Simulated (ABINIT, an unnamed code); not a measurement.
Ba2SrTeO6 (R-3), treated twice.

The structure is trigonal, space group R-3 (No. 148). The conventional cell has a = 6.189 Å, b = 6.189 Å, c = 14.900 Å, α = 90.00°, β = 90.00°, γ = 120.00°. Nearest to Ba lie 12 O at 2.79 to 3.42 Å. Nearest to Sr lie 6 O at 2.44 Å. Te has 6 O at 1.96 Å nearest. Nearest to O lie 1 Te at 1.96 Å and 1 Sr at 2.44 Å and 4 Ba at 2.79 to 3.42 Å. Farther neighbours and most contacts between anions are not listed.

```xyz
10
Lattice="3.0945 1.7866 4.9666 -3.0945 1.7866 4.9666 0.0000 -3.5732 4.9666" Properties=species:S:1:pos:R:3 pbc="T T T"
Ba    0.0000    0.0000    3.7557
Ba    0.0000    0.0000   11.1442
Sr    0.0000    0.0000    0.0000
Te    0.0000    0.0000    7.4499
O    -1.2040    1.0599    6.3190
O     1.5199    0.5127    6.3190
O    -0.3159   -1.5726    6.3190
O     1.2040   -1.0599    8.5809
O     0.3159    1.5726    8.5809
O    -1.5199   -0.5127    8.5809
```

The cell and positions are those that the Materials Project relaxed with its own functionals (PBE, PBE+U or r2SCAN), kept fixed. Spin-orbit coupling is left out unless a run names it.

The first (ABINIT, G0W0 on LDA, norm-conserving files, 2×2×2 mesh, 222 bands, screening to 141.5 eV, Godby-Needs plasmon pole) moved the gap on the mesh from 2.94 eV to 5.00 eV.

**Question.** What gap does the second give (ABINIT, G0W0 on LDA, norm-conserving files, 2×2×2 mesh, 478 bands, screening to 217.7 eV, Godby-Needs plasmon pole)?

4.96 eV, that is −0.04 eV from the first. More bands and a higher cutoff deepen the correlation part, unequally for the two edges.

In the G0W0 run levels were corrected at 2 k points alone, so a gap called «on the mesh» is the least over those, and an edge elsewhere would be missed.

The 2×2×2 mesh is coarse for this cell, which bears on the long-range parts of exchange and screening.

Wall times in the study that this comes from, which may hold more runs than are used here (ABINIT, LDA, Ba2SrTeO6, 10 atoms, cutoff 42 Ha), all on 4 MPI ranks of Intel Xeon Platinum 8259CL at 2.50GHz (Skylake/Cascade Lake), shared host:

| run | k-mesh | bands | screening cutoff | frequencies | wall time |
| --- | --- | --- | --- | --- | --- |
| SCF | 4×4×4 | – | – | – | 7.8 min |
| states at fixed density | 2×2×2 | 524 | – | – | 26 min |
| screening | 2×2×2 | 222 | 5.2 Ha | plasmon pole | 9.3 min |
| G0W0 self-energy | 2×2×2 | 222 | 5.2 Ha | plasmon pole | 2.3 min |
| screening | 2×2×2 | 478 | 8 Ha | plasmon pole | 28 min |
| G0W0 self-energy | 2×2×2 | 478 | 8 Ha | plasmon pole | 13 min |

Each time is that of one step. Some steps read the files of earlier runs, which need not all be listed here.

[Paths, hosts, dates, memory and timing lines, banners, echoed tables and standing remarks are left out of the program output.]

[Logs are printed without paths, hosts, clocks, repeated set-up lines and the standing remarks that a program may print on its own settings, such as how far it seeks lower states.]

[Runs of the session that timed out or met a known fault of the program may be left out.]

[Hosts, paths, dates, database ids (printed as entryN), source tags and the programs' standing remarks are cut or masked in the printed files.]

[G0W0 gaps are taken among the corrected bands and points alone; a level outside them can change the order at an edge.]

[Where the unnamed code stands beside ABINIT at settings called matched, ABINIT's density can come from a denser mesh and the files from another edition; pairs whose starting gaps differed by over 0.03 eV were left out, so agreement reads better than it is.]
